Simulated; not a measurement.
**Magnetic state of GdAl2 from several starts**

A self-consistent run ends on one state, which hangs on the start. Several orders of GdAl2 are therefore started and their energies compared.

Calculated with an electronic-structure code; PBEsol with U = 6 eV on Gd f; plane-wave spin-polarised DFT, collinear, default PAW files, self-consistent single point.

This is a report of a sequence of runs, with most program output left out.

### 1. The structure

Symmetry: Fd-3m, No. 227, cubic system. Conventional cell: a = 7.884 Å, b = 7.884 Å, c = 7.884 Å, α = 90.00°, β = 90.00°, γ = 90.00°. Gd has 12 Al at 3.27 Å and 4 Gd at 3.41 Å nearest. Nearest to Al lie 6 Al at 2.79 Å and 6 Gd at 3.27 Å. Farther neighbours are not listed.

### 2. Run 1 (ferro ++)

The density is converged from the given moments; the state reached depends on that start.

All moments start parallel, the simplest order.

Contents of input.yaml:

```yaml
crystal:
  lattice:
    - [0.0, 3.9421939115, 3.9421939115]
    - [3.9421939115, 0.0, 3.9421939115]
    - [3.9421939115, 3.9421939115, 0.0]
  atoms:
    - { symbol: Gd, position: [0.5, 0.5, 0.5], spin: 7.0 }
    - { symbol: Gd, position: [0.75, 0.75, 0.75], spin: 7.0 }
    - { symbol: Al, position: [0.125, 0.125, 0.125] }
    - { symbol: Al, position: [0.625, 0.125, 0.125] }
    - { symbol: Al, position: [0.125, 0.625, 0.125] }
    - { symbol: Al, position: [0.125, 0.125, 0.625] }
magnetization:
  spin_polarized: true
kpoints:
  mp_grid: { grid: [10, 10, 10] }
hamiltonian:
  xc: pbesol
  hubbard:
    sites: [{ species: Gd, l: f, u_eff: 6.0 }]
    projectors: ortho-atomic
scf:
  occupations: { method: fermi_dirac, width: 0.05 }
  lower_state_search: "off"
checkpoint:
  write: ground.run
  compress: false
  write_wavefunctions: false
  write_every: 100000
```

Launch:

```bash
> dft run input.yaml --threads 4 --pin off --max-ram 8192MiB --backend cpu --events-out ev --progress --plain --runs-dir out
```

It took 9.1 s on 4 threads of Arm Neoverse V2, shared host; peak memory 0.73 GiB.

Site moment by atom:

| atom | site moment (μB) |
| --- | --- |
| Gd1 | 7.28 |
| Gd2 | 7.28 |
| Al3 | -0.02 |
| Al4 | -0.02 |
| Al5 | -0.02 |
| Al6 | -0.02 |

The run ends ferromagnetic, with moments up to 7.28 μB.

### 3. Run 2 (antiferro +−)

Opposed moments come next; the k mesh has the same density, so that energies compare.

Edit input.yaml of step 2 so:

```diff
@@ -7,3 +7,3 @@
     - { symbol: Gd, position: [0.5, 0.5, 0.5], spin: 7.0 }
-    - { symbol: Gd, position: [0.75, 0.75, 0.75], spin: 7.0 }
+    - { symbol: Gd, position: [0.75, 0.75, 0.75], spin: -7.0 }
     - { symbol: Al, position: [0.125, 0.125, 0.125] }
```

Wall time 14 s (4 threads); peak memory 0.71 GiB.

Site moment by atom:

| atom | site moment (μB) |
| --- | --- |
| Gd1 | 7.18 |
| Gd2 | -7.18 |
| Al3 | 0.00 |
| Al4 | 0.00 |
| Al5 | 0.00 |
| Al6 | 0.00 |

The run ends antiferromagnetic, with moments up to 7.18 μB, 13.0 meV an atom above the first run in free energy.

### 4. Run 3 (antiferro q=(0,1/2,1/2) +−+−)

Wavevectors q are in fractions of the reciprocal vectors of the first cell as typed.

This order needs a doubled cell of 12 atoms.

input.yaml, the sections that differ from step 3:

```yaml
crystal:
  lattice:
    - [0.0, 3.9421939115, 3.9421939115]
    - [7.884387823, 0.0, 7.884387823]
    - [7.884387823, 3.9421939115, 3.9421939115]
  atoms:
    - { symbol: Gd, position: [0.5, 0.0, 0.5], spin: 7.0 }
    - { symbol: Gd, position: [0.5, 0.5, 0.5], spin: -7.0 }
    - { symbol: Gd, position: [0.75, 0.0, 0.75], spin: 7.0 }
    - { symbol: Gd, position: [0.75, 0.5, 0.75], spin: -7.0 }
    - { symbol: Al, position: [0.125, 0.0, 0.125] }
    - { symbol: Al, position: [0.125, 0.5, 0.125] }
    - { symbol: Al, position: [0.625, 0.0, 0.125] }
    - { symbol: Al, position: [0.625, 0.5, 0.125] }
    - { symbol: Al, position: [0.125, 0.25, 0.125] }
    - { symbol: Al, position: [0.125, 0.75, 0.125] }
    - { symbol: Al, position: [0.125, 0.75, 0.625] }
    - { symbol: Al, position: [0.125, 0.25, 0.625] }
kpoints:
  mp_grid: { grid: [10, 5, 10] }
# magnetization, hamiltonian, scf, checkpoint: as in step 3
```

It took 47 s on 4 threads; peak memory 3.2 GiB; 3.1 min of CPU time.

Site moment by atom:

| atom | site moment (μB) |
| --- | --- |
| Gd1 | 7.23 |
| Gd2 | -7.23 |
| Gd3 | 7.23 |
| Gd4 | -7.23 |
| Al5 | 0.00 |
| Al6 | 0.00 |
| Al7 | 0.00 |
| Al8 | 0.00 |
| Al9 | 0.00 |
| Al10 | 0.00 |
| Al11 | 0.00 |
| Al12 | 0.00 |

The run ends antiferromagnetic, with moments up to 7.23 μB, 8.97 meV an atom above the first run in free energy.

### 5. Run 4 (antiferro q=(0,0,1/2) +−+−)

A self-consistent run from these starting moments shows which magnetic state they lead to.

This order needs a doubled cell of 12 atoms.

This run holds the same structure in another cell (b 11.150 → 5.575 Å, c 9.656 → 11.150 Å, α 30.0 → 60.0°, β 54.7 → 60.0°).

input.yaml, the sections that differ from step 4:

```yaml
crystal:
  lattice:
    - [0.0, 3.9421939115, 3.9421939115]
    - [3.9421939115, 0.0, 3.9421939115]
    - [7.884387823, 7.884387823, 0.0]
  atoms:
    - { symbol: Gd, position: [0.5, 0.5, 0.25], spin: 7.0 }
    - { symbol: Gd, position: [0.5, 0.5, 0.75], spin: -7.0 }
    - { symbol: Gd, position: [0.75, 0.75, 0.375], spin: 7.0 }
    - { symbol: Gd, position: [0.75, 0.75, 0.875], spin: -7.0 }
    - { symbol: Al, position: [0.125, 0.125, 0.0625] }
    - { symbol: Al, position: [0.125, 0.125, 0.5625] }
    - { symbol: Al, position: [0.625, 0.125, 0.0625] }
    - { symbol: Al, position: [0.625, 0.125, 0.5625] }
    - { symbol: Al, position: [0.125, 0.625, 0.0625] }
    - { symbol: Al, position: [0.125, 0.625, 0.5625] }
    - { symbol: Al, position: [0.125, 0.125, 0.3125] }
    - { symbol: Al, position: [0.125, 0.125, 0.8125] }
kpoints:
  mp_grid: { grid: [10, 10, 5] }
# magnetization, hamiltonian, scf, checkpoint: as in step 4
```

It took 40 s on 4 threads; peak memory 2.2 GiB.

The run ends antiferromagnetic, with moments up to 7.26 μB, 5.38 meV an atom above the first run in free energy.

### 6. Order 5, typed as antiferro q=(0,0,1/2) +−−+

The cell is doubled to 12 atoms to hold this order.

Edit input.yaml of step 5 so:

```diff
@@ -8,4 +8,4 @@
     - { symbol: Gd, position: [0.5, 0.5, 0.75], spin: -7.0 }
-    - { symbol: Gd, position: [0.75, 0.75, 0.375], spin: 7.0 }
-    - { symbol: Gd, position: [0.75, 0.75, 0.875], spin: -7.0 }
+    - { symbol: Gd, position: [0.75, 0.75, 0.375], spin: -7.0 }
+    - { symbol: Gd, position: [0.75, 0.75, 0.875], spin: 7.0 }
     - { symbol: Al, position: [0.125, 0.125, 0.0625] }
```

It took 45 s on 4 threads; peak memory 2.2 GiB.

The run ends antiferromagnetic, with moments up to 7.17 μB, 14.1 meV an atom above the first run in free energy.

### 7. Energies of the orders

Lowest of the starts tried; no proof of the ground state. Ranking, by row:

| typed order | final state | order kept | energy over the lowest (meV an atom) | energy (meV a magnetic atom) | largest moment (μB) | net moment (μB a cell) | atoms |
| --- | --- | --- | --- | --- | --- | --- | --- |
| ferro ++ | ferromagnetic | yes | 0 | 0 | 7.276 | 14.97 | 6 |
| antiferro q=(0,0,1/2) +-+- | antiferromagnetic | yes | 5.379 | 16.14 | 7.256 | 0 | 12 |
| antiferro q=(0,1/2,1/2) +-+- | antiferromagnetic | yes | 8.973 | 26.92 | 7.229 | 0 | 12 |
| antiferro +- | antiferromagnetic | yes | 12.96 | 38.87 | 7.179 | 0 | 6 |
| antiferro q=(0,0,1/2) +--+ | antiferromagnetic | yes | 14.07 | 42.2 | 7.173 | 0 | 12 |

### 8. Against a Heisenberg model

Couplings from a run on the lowest state (constrained moments), the nearest shells, then any above a tenth of the largest J:

| pair | distance (Å) | mean J (meV) | range within the shell (meV) |
| --- | --- | --- | --- |
| Gd–Gd | 3.41 | 4.37 | 0 |
| Gd–Gd | 5.58 | -0.0460 | 0 |
| Gd–Gd | 6.54 | -0.902 | 0 |
| Gd–Gd | 7.88 | 0.195 | 0 |
| Gd–Gd | 8.59 | 0.0355 | 0 |
| Gd–Gd | 9.66 | 0.185 | 0 |
| Gd–Gd | 10.24 | 0.363 | 0.27 |

With E = −Σ J e·e over ordered pairs, summed pair by pair out to 11.15 Å, the orders cost (meV a magnetic atom):

| typed order | self-consistent | from the couplings |
| --- | --- | --- |
| ferro ++ | 0.0 | 0.0 |
| antiferro q=(0,0,1/2) +-+- | 16.1 | 7.6 |
| antiferro q=(0,1/2,1/2) +-+- | 26.9 | 18.1 |
| antiferro +- | 38.9 | 25.8 |
| antiferro q=(0,0,1/2) +--+ | 42.2 | 30.6 |

### 9. Summary of results

* lowest state found: ferromagnetic (typed ferro ++)
* largest site moment in that state: 7.28 μB
* net moment a cell in that state: 15.0 μB
* next state: antiferromagnetic, 16.1 meV a magnetic atom higher

What this shows: Of the runs that finished, the ferromagnetic state from the start «ferro ++» lies lowest, with moments up to 7.28 μB, 16 meV a magnetic atom below the next, an antiferromagnetic state. The moments on Gd change by no more than 2 % between the orders, so they keep their size. The couplings rank the orders as the self-consistent runs do; the largest miss is 13.1 meV, on an order at 38.9 meV. These are free energies at a smearing of 0.05 eV; extrapolated to zero width the step to the next state is 20.0 meV a magnetic atom.

Caveats: Only free energies at a smearing of 0.05 eV are compared; with states at the Fermi level the differences shift at zero width. Only 5 distinct collinear end states were compared; further patterns, canted and longer-period orders are not in the ranking. The cell is a computed entry of a database, at its computed volume; whether it is the phase that this substance takes at low temperature was not checked, so the results belong to this structure alone. The program's own search for lower states was off in the run that this rests on. The 4f shell is half filled, so it carries no orbital moment to first order.

[Logs and program files are shortened in this print: banners, set-up blocks, solver, clock and traceback lines can be left out without a mark of their own.]

[Logs are printed without paths, hosts, clocks, repeated set-up lines and the standing remarks that a program may print on its own settings, such as how far it seeks lower states.]

[Hosts, paths, dates, database ids (printed as entryN), source tags and the programs' standing remarks are cut or masked in the printed files.]

[Where a cell is said to come from a database of computed structures, the database is the Materials Project.]
